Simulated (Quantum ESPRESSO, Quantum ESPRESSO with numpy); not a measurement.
## CdSe (Cadmoselite): electron conductivity mass against V/V0, fitted and tested on a withheld row

The database entry behind the starting cell differs from later determinations by our own check (inner coordinate of an old entry), so it need not match the best structure at ambient conditions.

System: CdSe (Cadmoselite), 2 Cd and 2 Se in the cell, space group P6_3mc. Cell as run: a = 4.251, b = 4.251, c = 6.948 Å, angles 90.0, 90.0, 120.0°, 4 atoms. From the study “CdSe (Cadmoselite): band edges against volume”.

Method: DFT LDA, scalar-relativistic, plane waves, GBRV ultrasoft pseudopotentials (Quantum ESPRESSO 7.5). Settings shared by all rows: cutoff 40 Ry, 9×9×4 k-mesh. A parabola through the 5 volumes nearest rest with the conduction minimum at Γ gives dE_g/dlnV = -2.03 eV at V/V0 = 1, and the pressures give a bulk modulus of 58 GPa there, so the gap moves by 35 meV/GPa. Semilocal functionals usually give gaps that are too small, and light masses that are too light along with them. Spin–orbit coupling is left out, which can shift and split bands of the heavier elements.

The table, with one value held back:

```tsv
V/V0	electron conductivity mass (m_e)
0.88	0.0617
0.91	?
0.96	0.0498
0.98	0.0467
1	0.0435
1.02	0.0403
1.04	0.0370
1.06	0.0339
```

**Question.** Choose a law, fit it, and give the withheld electron conductivity mass (V/V0 = 0.91).

**Law.** The mass of a Γ valley follows the gap, which moves smoothly with u = ln(V/V0), so a parabola in u serves. In symbols, m* = c0 + c1 u + c2 u², with electron conductivity mass in m_e.

**Fit.** Least squares on 7 rows gives c0 = 0.043512, c1 = -0.158734 and c2 = -0.128137.

```tsv
V/V0	computed	fit	computed − fit
0.88	0.0617	0.06171	-0.00001
0.96	0.0498	0.04978	0.00002
0.98	0.0467	0.04667	0.00003
1	0.0435	0.04351	-0.00001
1.02	0.0403	0.04032	-0.00002
1.04	0.0370	0.03709	-0.00009
1.06	0.0339	0.03383	0.00007
```

At V0 the mass is 0.0435 mₑ and changes by -3.6 % for each per cent of volume.

**Prediction.** At V/V0 = 0.91 the law predicts 0.05734 m_e. The computed value is 0.0574 m_e, within one unit of its last digit of the prediction. The row lies between fitted rows, so this is an interpolation. The miss is of the size of the rounding of the printed values.

Measured cost of this study's runs, whether or not they are used above (Quantum ESPRESSO's pw.x, LDA, CdSe, 4 atoms, cutoff 40 Ry), all on 8 MPI ranks of Arm Neoverse V1, shared host:

| run | k-mesh | dense mesh | runs | wall time |
| --- | --- | --- | --- | --- |
| SCF | 6×6×4 | – | 1 | 6.6 s |
| cell relaxation | 9×9×4 | – | 9 | 25 s to 1.8 min each |
| SCF | 9×9×4 | – | 1 | 14 s |
| states at fixed density | 12×12×6 | 12×12×6 | 8 | 16 to 28 s each |
| bands at fixed density | – | – | 16 | 17 to 32 s each |

Each time is that of one step. Some steps read the files of earlier runs, which need not all be listed here.

[Launcher and loader lines and one remark on files are left out of these logs.]

[Logs are printed without paths, hosts, clocks, repeated set-up lines and the standing remarks that a program may print on its own settings, such as how far it seeks lower states.]

[Hosts, paths, dates, database ids (printed as entryN), source tags and the programs' standing remarks are cut or masked in the printed files.]
